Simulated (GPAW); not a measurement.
# MoSe2 (R3m): the Mo L₃ absorption edge, part 3 of 3

How does the Mo L₃ edge of MoSe2 (R3m) move when the bonds are compressed or stretched?

GPAW 26.7.0; X-ray absorption from dipole matrix elements to empty bands, plane-wave PAW LDA.

So far. Step 4 (Spectrum with FCH, Mo atom 1): The energy difference (zero at 2546 eV) isn't read as a photon energy: for so heavy an absorber the terms left out (core spin–orbit splitting, the hole's spin, the functional's error) amount to tens of eV or more. Step 6 (Spectrum with FCH, Mo atom 1): Against the first run the r.m.s. difference is 8 %. The highest intensity below 24 eV goes from 1.2 eV (4.79) to 1.4 eV (4.50).

## 8. Spectrum with FCH, Mo atom 1

Shorter bonds are expected to push antibonding states and scattering resonances up, and longer ones down; the cell is scaled to test that.

Changed against the first core-hole run: volume scale from 1 to 0.97.

The input, xas.py:

```python
import numpy as np
from ase import Atoms
from ase.parallel import parprint, paropen
from gpaw import GPAW, PW, FermiDirac, Mixer, MixerDif, setup_paths
from gpaw.test import gen
setup_paths.insert(0, '.')
gen('Mo', name='fch2p', xcname='LDA', corehole=(2, 1, 1), write_xml=True)
from gpaw.mpi import world
world.barrier()

atoms = Atoms('Mo3Se6',
    cell=[[-4.88812061, -2.82215775, 0],
     [4.88812061, -2.82215775, 0],
     [1.62937354, 0.94071925, 6.39870261]],
    scaled_positions=[[0.3333, 0, 0.9999],
     [0.99996667, 0.33333333, 0.9999],
     [0.66663333, 0.66666667, 0.9999],
     [0.5833, 0, 0.7499],
     [0.24996667, 0.33333333, 0.7499],
     [0.91663333, 0.66666667, 0.7499],
     [0.74963333, 0, 0.2489],
     [0.4163, 0.33333333, 0.2489],
     [0.08296667, 0.66666667, 0.2489]],
    pbc=True)
atoms.calc = calc = GPAW(legacy_gpaw=True, mode=PW(430, force_complex_dtype=True), xc='LDA', setups={0: 'fch2p'},
    kpts={'size': (4, 4, 3), 'gamma': True}, occupations=FermiDirac(0.02),
    charge=0, mixer=Mixer(0.1, 5, 50), maxiter=150,
    convergence={'density': 0.0001, 'eigenstates': 1e-6}, txt='scf.txt')
energy = atoms.get_potential_energy() + calc.get_reference_energy()
ef = calc.get_fermi_level()
out = dict(energy=energy, fermi=ef, forces=atoms.get_forces().tolist())
parprint(f'all-electron energy {energy:.4f} eV, Fermi level {ef:.4f} eV')
ev = np.array([[calc.get_eigenvalues(k, s) for k in range(len(calc.get_ibz_k_points()))] for s in range(calc.get_number_of_spins())])
out['homo'], out['lumo'], out['counts'] = ev[ev < ef].max(), ev[ev > ef].min(), sorted(set((ev < ef).sum((0, 2)).tolist()))
out['filled'] = (ev[:, 0] < ef).sum(1).tolist()

from ase.units import Ha
from gpaw.xas import dipole_matrix_elements
nb = int(calc.get_number_of_electrons() / 2) + 123
top, nb = nb, nb + 8 + nb // 12
nscf = calc.fixed_density(kpts={'size': (5, 5, 4), 'gamma': True}, nbands=nb,
    convergence={'bands': top, 'eigenstates': 5e-3}, maxiter=60, txt='nscf.txt')
cell = atoms.cell.array
ops = [cell.T @ U.T @ np.linalg.inv(cell.T) for U in nscf.wfs.kd.symmetry.op_scc]
filled = [39]  # bands filled in the ground state, by spin
E = np.arange(-6, 34, 0.1)
fwhm = np.interp(E, [4, 25], [1.78, 3.5])
Y, X, zero, highest = 0, 0, 1e9, 1e9
for spin in range(nscf.get_number_of_spins()):
    wfs = nscf.wfs
    mine = wfs.bd.get_slice()  # this rank's bands
    A = dipole_matrix_elements(wfs.setups[0])
    eps = np.zeros((wfs.kd.nibzkpts, nb))
    d = np.zeros((3, A.shape[1], wfs.kd.nibzkpts, nb), complex)
    for kpt in wfs.kpt_u:
        if kpt.s == spin and 0 in kpt.P_ani:
            eps[kpt.k, mine] = kpt.eps_n * Ha
            d[:, :, kpt.k, mine] = (kpt.weight * wfs.nspins / 2) ** 0.5 * np.inner(A, kpt.P_ani[0])
    world.sum(eps)
    world.sum(d)
    T = np.einsum('amkn,bmkn->abkn', d, d.conj()).real
    T = sum(np.einsum('ai,ijkn,bj->abkn', R, T, R) for R in ops) / len(ops)
    empty = np.ones_like(eps, bool) & (np.arange(nb) >= filled[spin])
    zero, highest = min(zero, eps[empty].min()), min(highest, eps[:, top - 1].min())
    lines = [(eps, T, empty)] if spin == 0 else lines + [(eps, T, empty)]
for eps, T, empty in lines:
    f = np.einsum('aakn->akn', T).reshape(3, -1)
    x = eps.ravel() - zero
    w = np.interp(x, E, fwhm) / 2.35482
    g = np.exp(-0.5 * ((E[:, None] - x) / w) ** 2) / (w * (2 * np.pi) ** 0.5)
    Y = Y + (f * empty.ravel()) @ g.T
    X = X + (f * ~empty.ravel()) @ g.T
out.update(E=E.round(2).tolist(), xas=Y.tolist(), xes=X.tolist(), zero=zero, valid=highest - zero, nk=len(eps), nb=nb)
for i in range(0, len(E), 10):
    parprint(f'{E[i]:7.2f}', *(f'{v:10.3e}' for v in Y[:, i]))
import json
with paropen('out.json', 'w') as f:
    json.dump(out, f)
```

Launch:

```console
OMP_NUM_THREADS=1 mpirun -n 4 gpaw python xas.py
```

Numbers of over 12 decimals in the logs are rounded to 6 here.

The program printed:

```text
Input parameters:
  convergence: {density: 0.0001,
                eigenstates: 1e-06}
  kpts: {gamma: True,
         size: (4, 4, 3)}
  maxiter: 150
  mixer: {backend: pulay,
          beta: 0.1,
          method: separate,
          nmaxold: 5,
          weight: 50}
  mode: {ecut: 430.0,
         force_complex_dtype: True,
         name: pw}
  occupations: {fixmagmom: False,
                name: fermi-dirac,
[...]
*d    :     0.464782
--------------------------------

Diagonalizing with gridspacing h=0.050

state   all-electron     PAW
-------------------------------
4s:      -2.902441    -2.903099
4p:      -1.920775    -1.922004
4d:      -0.535218    -0.537058
*f:                   -0.026104
-------------------------------
all-electron energy -723694.0784 eV, Fermi level 8.2683 eV
[...]
32.00  6.485e-06  6.480e-06  6.568e-06
  33.00  6.387e-06  6.393e-06  6.580e-06
[key lines of the parts left out:]
Converged after 14 iterations.
Dipole moment: (-0.042907, -0.024773, 0.057902) |e|*Ang
Free energy:    -85.525364
Fermi level: 8.26834
```

The job ended after 3.2 min (4 MPI ranks of Arm Neoverse V1, shared host; peak memory 0.5 GiB).

```csv
E (eV),first run,this run
-2.0,0.01,0.01
-1.0,0.28,0.26
0.0,2.21,2.05
1.0,4.69,4.52
2.0,3.75,3.76
3.0,1.72,1.83
4.0,0.51,0.62
5.0,0.21,0.22
6.0,0.32,0.31
7.0,0.48,0.47
8.0,0.64,0.64
9.0,0.70,0.71
10.0,0.66,0.68
11.0,0.61,0.62
12.0,0.57,0.58
13.0,0.55,0.55
14.0,0.50,0.52
15.0,0.48,0.48
16.0,0.48,0.48
17.0,0.50,0.49
18.0,0.53,0.52
19.0,0.55,0.54
20.0,0.56,0.55
21.0,0.57,0.56
22.0,0.56,0.56
23.0,0.53,0.54
24.0,0.49,0.50
25.0,0.46,0.47
26.0,0.46,0.45
27.0,0.48,0.46
28.0,0.47,0.47
29.0,0.47,0.46
30.0,0.46,0.45
31.0,0.46,0.45
32.0,0.46,0.45
```

The scaled spectrum changes by 4 % r.m.s. The highest intensity below 24 eV stays at 1.2 eV.

The photon energy of the zero moves by -0.04 eV.

## 9. Supercell without a hole, the energy reference

The cell changes for the next run, so it gets a reference energy of its own.

The cell differs from the one that the last finished run ended in (a 5.644 → 5.758 Å, b 5.644 → 5.758 Å, c 6.670 → 6.804 Å).

The input, scf.py:

```python
import numpy as np
from ase import Atoms
from ase.parallel import parprint, paropen
from gpaw import GPAW, PW, FermiDirac, Mixer, MixerDif, setup_paths
from gpaw.test import gen
setup_paths.insert(0, '.')
gen('Mo', name='nch2p', xcname='LDA', corehole=(2, 1, 0), write_xml=True)
from gpaw.mpi import world
world.barrier()

atoms = Atoms('Mo3Se6',
    cell=[[-4.98689714, -2.8791864, 0],
     [4.98689714, -2.8791864, 0],
     [1.66229905, 0.9597288, 6.52800416]],
    scaled_positions=[[0.3333, 0, 0.9999],
     [0.99996667, 0.33333333, 0.9999],
     [0.66663333, 0.66666667, 0.9999],
     [0.5833, 0, 0.7499],
     [0.24996667, 0.33333333, 0.7499],
     [0.91663333, 0.66666667, 0.7499],
     [0.74963333, 0, 0.2489],
     [0.4163, 0.33333333, 0.2489],
     [0.08296667, 0.66666667, 0.2489]],
    pbc=True)
atoms.calc = calc = GPAW(legacy_gpaw=True, mode=PW(430, force_complex_dtype=True), xc='LDA', setups={0: 'nch2p'},
    kpts={'size': (4, 4, 3), 'gamma': True}, occupations=FermiDirac(0.02),
    charge=0, mixer=Mixer(0.1, 5, 50), maxiter=150,
    convergence={'density': 0.0001, 'eigenstates': 1e-6}, txt='scf.txt')
energy = atoms.get_potential_energy() + calc.get_reference_energy()
ef = calc.get_fermi_level()
out = dict(energy=energy, fermi=ef, forces=atoms.get_forces().tolist())
parprint(f'all-electron energy {energy:.4f} eV, Fermi level {ef:.4f} eV')
ev = np.array([[calc.get_eigenvalues(k, s) for k in range(len(calc.get_ibz_k_points()))] for s in range(calc.get_number_of_spins())])
out['homo'], out['lumo'], out['counts'] = ev[ev < ef].max(), ev[ev > ef].min(), sorted(set((ev < ef).sum((0, 2)).tolist()))
out['filled'] = (ev[:, 0] < ef).sum(1).tolist()
import json
with paropen('out.json', 'w') as f:
    json.dump(out, f)
```

Launch:

```console
OMP_NUM_THREADS=1 mpirun -n 4 gpaw python scf.py
```

The program printed:

```text
Input parameters:
  convergence: {density: 0.0001,
                eigenstates: 1e-06}
  kpts: {gamma: True,
         size: (4, 4, 3)}
  maxiter: 150
  mixer: {backend: pulay,
          beta: 0.1,
          method: separate,
          nmaxold: 5,
          weight: 50}
  mode: {ecut: 430.0,
         force_complex_dtype: True,
         name: pw}
  occupations: {fixmagmom: False,
                name: fermi-dirac,
[...]
5s(1) :    -0.158732     0.977403
4p(6) :    -1.418343     0.336432
5p(0) :    -0.042684     0.983393
4d(5) :    -0.144545     0.664974
*d    :     0.855455
--------------------------------

Diagonalizing with gridspacing h=0.050

state   all-electron     PAW
-------------------------------
4s:      -2.366080    -2.366752
4p:      -1.418343    -1.419647
4d:      -0.144545    -0.146057
*f:                    0.066505
-------------------------------
all-electron energy -726231.3457 eV, Fermi level 8.0170 eV
[key lines of the parts left out:]
Converged after 14 iterations.
Dipole moment: (0.040973, 0.023656, 0.064276) |e|*Ang
Free energy:    -68.864728
Fermi level: 8.01704
```

Run time: 40 s. Hardware: 4 MPI ranks; peak memory 0.26 GiB; 2.6 min of CPU time.

Reference energy: -726231.346 eV with the cores included.

## 10. Spectrum with FCH, Mo atom 1

Shorter bonds are expected to push antibonding states and scattering resonances up, and longer ones down; the cell is scaled to test that.

Changed against the first core-hole run: volume scale from 1 to 1.03.

Edit xas.py of step 8 so:

```diff
@@ -11,5 +11,5 @@
 atoms = Atoms('Mo3Se6',
-    cell=[[-4.88812061, -2.82215775, 0],
-     [4.88812061, -2.82215775, 0],
-     [1.62937354, 0.94071925, 6.39870261]],
+    cell=[[-4.98689714, -2.8791864, 0],
+     [4.98689714, -2.8791864, 0],
+     [1.66229905, 0.9597288, 6.52800416]],
     scaled_positions=[[0.3333, 0, 0.9999],
@@ -38,3 +38,3 @@
 from gpaw.xas import dipole_matrix_elements
-nb = int(calc.get_number_of_electrons() / 2) + 123
+nb = int(calc.get_number_of_electrons() / 2) + 129
 top, nb = nb, nb + 8 + nb // 12
```

Launch:

```console
OMP_NUM_THREADS=1 mpirun -n 4 gpaw python xas.py
```

The program printed:

```text
Input parameters:
  convergence: {density: 0.0001,
                eigenstates: 1e-06}
  kpts: {gamma: True,
         size: (4, 4, 3)}
  maxiter: 150
  mixer: {backend: pulay,
          beta: 0.1,
          method: separate,
          nmaxold: 5,
          weight: 50}
  mode: {ecut: 430.0,
         force_complex_dtype: True,
         name: pw}
  occupations: {fixmagmom: False,
                name: fermi-dirac,
[...]
*d    :     0.464782
--------------------------------

Diagonalizing with gridspacing h=0.050

state   all-electron     PAW
-------------------------------
4s:      -2.902441    -2.903099
4p:      -1.920775    -1.922004
4d:      -0.535218    -0.537058
*f:                   -0.026104
-------------------------------
all-electron energy -723693.1741 eV, Fermi level 7.4364 eV
[...]
32.00  6.589e-06  6.595e-06  6.856e-06
  33.00  6.518e-06  6.522e-06  6.885e-06
[key lines of the parts left out:]
Converged after 15 iterations.
Dipole moment: (-0.044015, -0.025413, 0.062843) |e|*Ang
Free energy:    -84.621049
Fermi level: 7.43637
```

The job ended after 3.8 min (4 MPI ranks; peak memory 0.53 GiB; 15 min of CPU time).

```csv
E (eV),first run,this run
-2.0,0.01,0.01
-1.0,0.28,0.31
0.0,2.21,2.37
1.0,4.69,4.86
2.0,3.75,3.73
3.0,1.72,1.61
4.0,0.51,0.42
5.0,0.21,0.20
6.0,0.32,0.33
7.0,0.48,0.49
8.0,0.64,0.63
9.0,0.70,0.68
10.0,0.66,0.64
11.0,0.61,0.59
12.0,0.57,0.56
13.0,0.55,0.54
14.0,0.50,0.49
15.0,0.48,0.47
16.0,0.48,0.48
17.0,0.50,0.51
18.0,0.53,0.54
19.0,0.55,0.56
20.0,0.56,0.57
21.0,0.57,0.58
22.0,0.56,0.56
23.0,0.53,0.53
24.0,0.49,0.49
25.0,0.46,0.47
26.0,0.46,0.48
27.0,0.48,0.48
28.0,0.47,0.48
29.0,0.47,0.47
30.0,0.46,0.47
31.0,0.46,0.47
32.0,0.46,0.47
```

Against the first run the r.m.s. difference is 4 %. The highest intensity below 24 eV stays at 1.2 eV.

The photon energy of the zero moves by +0.04 eV.

## 11. Supercell without a hole, the energy reference

The cell changes for the next run, so it gets a reference energy of its own.

The cell differs from the one that the last finished run ended in (a 5.758 → 5.814 Å, b 5.758 → 5.814 Å, c 6.804 → 6.870 Å).

Edit scf.py of step 9 so:

```diff
@@ -11,5 +11,5 @@
 atoms = Atoms('Mo3Se6',
-    cell=[[-4.98689714, -2.8791864, 0],
-     [4.98689714, -2.8791864, 0],
-     [1.66229905, 0.9597288, 6.52800416]],
+    cell=[[-5.03485101, -2.90687259, 0],
+     [5.03485101, -2.90687259, 0],
+     [1.67828367, 0.96895753, 6.59077728]],
     scaled_positions=[[0.3333, 0, 0.9999],
```

Launch:

```console
OMP_NUM_THREADS=1 mpirun -n 4 gpaw python scf.py
```

The program printed:

```text
Input parameters:
  convergence: {density: 0.0001,
                eigenstates: 1e-06}
  kpts: {gamma: True,
         size: (4, 4, 3)}
  maxiter: 150
  mixer: {backend: pulay,
          beta: 0.1,
          method: separate,
          nmaxold: 5,
          weight: 50}
  mode: {ecut: 430.0,
         force_complex_dtype: True,
         name: pw}
  occupations: {fixmagmom: False,
                name: fermi-dirac,
[...]
5s(1) :    -0.158732     0.977403
4p(6) :    -1.418343     0.336432
5p(0) :    -0.042684     0.983393
4d(5) :    -0.144545     0.664974
*d    :     0.855455
--------------------------------

Diagonalizing with gridspacing h=0.050

state   all-electron     PAW
-------------------------------
4s:      -2.366080    -2.366752
4p:      -1.418343    -1.419647
4d:      -0.144545    -0.146057
*f:                    0.066505
-------------------------------
all-electron energy -726231.1652 eV, Fermi level 7.6299 eV
[key lines of the parts left out:]
Converged after 14 iterations.
Dipole moment: (0.042249, 0.024393, 0.066767) |e|*Ang
Free energy:    -68.684243
Fermi level: 7.62991
```

Elapsed: 40 s, on 4 MPI ranks; peak memory 0.26 GiB.

Reference energy: -726231.165 eV with the cores included.

## 12. Spectrum with FCH, Mo atom 1

Shorter bonds are expected to push antibonding states and scattering resonances up, and longer ones down; the cell is scaled to test that.

Changed against the first core-hole run: volume scale from 1 to 1.06.

Edit xas.py of step 10 so:

```diff
@@ -11,5 +11,5 @@
 atoms = Atoms('Mo3Se6',
-    cell=[[-4.98689714, -2.8791864, 0],
-     [4.98689714, -2.8791864, 0],
-     [1.66229905, 0.9597288, 6.52800416]],
+    cell=[[-5.03485101, -2.90687259, 0],
+     [5.03485101, -2.90687259, 0],
+     [1.67828367, 0.96895753, 6.59077728]],
     scaled_positions=[[0.3333, 0, 0.9999],
@@ -38,3 +38,3 @@
 from gpaw.xas import dipole_matrix_elements
-nb = int(calc.get_number_of_electrons() / 2) + 129
+nb = int(calc.get_number_of_electrons() / 2) + 133
 top, nb = nb, nb + 8 + nb // 12
```

Launch:

```console
OMP_NUM_THREADS=1 mpirun -n 4 gpaw python xas.py
```

The program printed:

```text
Input parameters:
  convergence: {density: 0.0001,
                eigenstates: 1e-06}
  kpts: {gamma: True,
         size: (4, 4, 3)}
  maxiter: 150
  mixer: {backend: pulay,
          beta: 0.1,
          method: separate,
          nmaxold: 5,
          weight: 50}
  mode: {ecut: 430.0,
         force_complex_dtype: True,
         name: pw}
  occupations: {fixmagmom: False,
                name: fermi-dirac,
[...]
*d    :     0.464782
--------------------------------

Diagonalizing with gridspacing h=0.050

state   all-electron     PAW
-------------------------------
4s:      -2.902441    -2.903099
4p:      -1.920775    -1.922004
4d:      -0.535218    -0.537058
*f:                   -0.026104
-------------------------------
all-electron energy -723692.5761 eV, Fermi level 7.0526 eV
[...]
32.00  6.664e-06  6.669e-06  7.025e-06
  33.00  6.664e-06  6.664e-06  7.019e-06
[key lines of the parts left out:]
Converged after 15 iterations.
Dipole moment: (-0.044285, -0.025569, 0.065728) |e|*Ang
Free energy:    -84.023105
Fermi level: 7.05256
```

The job ended after 4 min (4 MPI ranks; peak memory 0.54 GiB; 16 min of CPU time).

```csv
E (eV),first run,this run
-2.0,0.01,0.01
-1.0,0.28,0.34
0.0,2.21,2.52
1.0,4.69,5.02
2.0,3.75,3.70
3.0,1.72,1.49
4.0,0.51,0.35
5.0,0.21,0.20
6.0,0.32,0.35
7.0,0.48,0.50
8.0,0.64,0.62
9.0,0.70,0.67
10.0,0.66,0.63
11.0,0.61,0.59
12.0,0.57,0.56
13.0,0.55,0.52
14.0,0.50,0.48
15.0,0.48,0.47
16.0,0.48,0.49
17.0,0.50,0.52
18.0,0.53,0.55
19.0,0.55,0.57
20.0,0.56,0.58
21.0,0.57,0.58
22.0,0.56,0.56
23.0,0.53,0.52
24.0,0.49,0.48
25.0,0.46,0.48
26.0,0.46,0.49
27.0,0.48,0.49
28.0,0.47,0.48
29.0,0.47,0.48
30.0,0.46,0.48
31.0,0.46,0.48
32.0,0.46,0.48
```

Against the first run the r.m.s. difference is 8 %. The highest intensity below 24 eV goes from 1.2 eV (4.79) to 1.2 eV (5.05).

The photon energy of the zero moves by +0.08 eV.

## 13. The volumes side by side

```csv
volume,nearest distance (Å),shift of the zero (eV),maximum 1 (eV above own zero),maximum 2 (eV above own zero)
0.94,2.440,-0.10,1.4,9.2
0.97,2.465,-0.04,1.2,9.2
1,2.491,+0.00,1.2,9.0
1.03,2.515,+0.04,1.2,9.0
1.06,2.539,+0.08,1.2,8.8
```

The curves, each shifted by its zero's change so that they share one photon-energy axis, counted from the zero at V × 1:

```csv
E (eV),V × 0.94,V × 0.97,V × 1,V × 1.03,V × 1.06
-2.0,0.01,0.01,0.01,0.01,0.01
-1.0,0.31,0.30,0.28,0.28,0.28
0.0,2.18,2.19,2.21,2.25,2.29
1.0,4.41,4.55,4.69,4.81,4.93
2.0,3.57,3.67,3.75,3.82,3.88
3.0,1.78,1.76,1.72,1.68,1.63
4.0,0.65,0.58,0.51,0.45,0.40
5.0,0.24,0.22,0.21,0.20,0.20
6.0,0.31,0.32,0.32,0.33,0.34
7.0,0.48,0.48,0.48,0.49,0.49
8.0,0.65,0.64,0.64,0.63,0.62
9.0,0.72,0.71,0.70,0.68,0.67
10.0,0.69,0.68,0.66,0.65,0.63
11.0,0.63,0.62,0.61,0.60,0.59
12.0,0.58,0.58,0.57,0.56,0.56
13.0,0.56,0.55,0.55,0.54,0.53
14.0,0.53,0.52,0.50,0.49,0.49
15.0,0.49,0.48,0.48,0.47,0.47
16.0,0.48,0.48,0.48,0.48,0.49
17.0,0.49,0.49,0.50,0.51,0.52
18.0,0.51,0.52,0.53,0.54,0.55
19.0,0.53,0.54,0.55,0.56,0.57
20.0,0.54,0.55,0.56,0.57,0.58
21.0,0.56,0.56,0.57,0.58,0.58
22.0,0.56,0.56,0.56,0.56,0.56
23.0,0.54,0.54,0.53,0.53,0.52
24.0,0.51,0.50,0.49,0.49,0.49
25.0,0.47,0.47,0.46,0.47,0.48
26.0,0.45,0.45,0.46,0.48,0.49
27.0,0.45,0.46,0.48,0.48,0.49
28.0,0.46,0.47,0.47,0.48,0.48
29.0,0.46,0.46,0.47,0.47,0.48
30.0,0.44,0.45,0.46,0.47,0.48
31.0,0.44,0.45,0.46,0.47,0.48
32.0,0.44,0.45,0.46,0.47,0.48
```

## 14. Outcome

| Quantity | Value |
| --- | --- |
| absorber and edge | Mo L₃, atom 1 of the ground-state input (counted from 1) |
| surroundings | 6 Se at 2.49 Å (trigonal prismatic, site symmetry 3m) |
| highest intensity below 24 eV | 1.2 eV above the zero, height 4.79 |

**Reading.** From V × 0.94 to V × 1.06 the nearest distance grows by 0.100 Å and the zero moves by +0.17 eV. Above their own zero, the maxima move from 1.4 to 1.2 eV and from 9.2 to 8.8 eV. The Mo L₃ edge of atom 1, with 6 Se at 2.49 Å (trigonal prismatic, site symmetry 3m), has its highest intensity of the first 24 eV at 1.2 eV above the zero, 4.8 times the mean level of the first 20 eV (Gaussian full width 1.78 eV up to 4 eV, rising linearly to 3.5 eV at 25 eV). At the Mo L₃ edge of atom 1 polarisation matters most near 2.6 eV, where the curves differ by 1.1 on this scale. Only the L₃ part is meant: spin–orbit coupling of the core level isn't computed and the L₂ copy isn't added. The script folds with a Gaussian, whereas the core hole's own line is a Lorentzian, so the onset is too steep and the first peak too high. The holes are only 5.7 Å apart, so the shape is probably not converged with cell size; no larger cell was run here. The structure is a published determination, not relaxed.

[Banner, clock and machine lines of the logs are left out without a mark of their own.]

[Logs are printed without paths, hosts, clocks, repeated set-up lines and the standing remarks that a program may print on its own settings, such as how far it seeks lower states.]

[Hosts, paths, dates, database ids (printed as entryN), source tags and the programs' standing remarks are cut or masked in the printed files.]

[Lists of maxima count a maximum above −3 eV only where it reaches 4 % of the highest in the window and stands out from its surroundings by 2 % of it (1.5 % where it reaches 55 %); shoulders and weaker maxima are passed over, and of the rest the first, up to two pre-edge ones and the few strongest are named.]
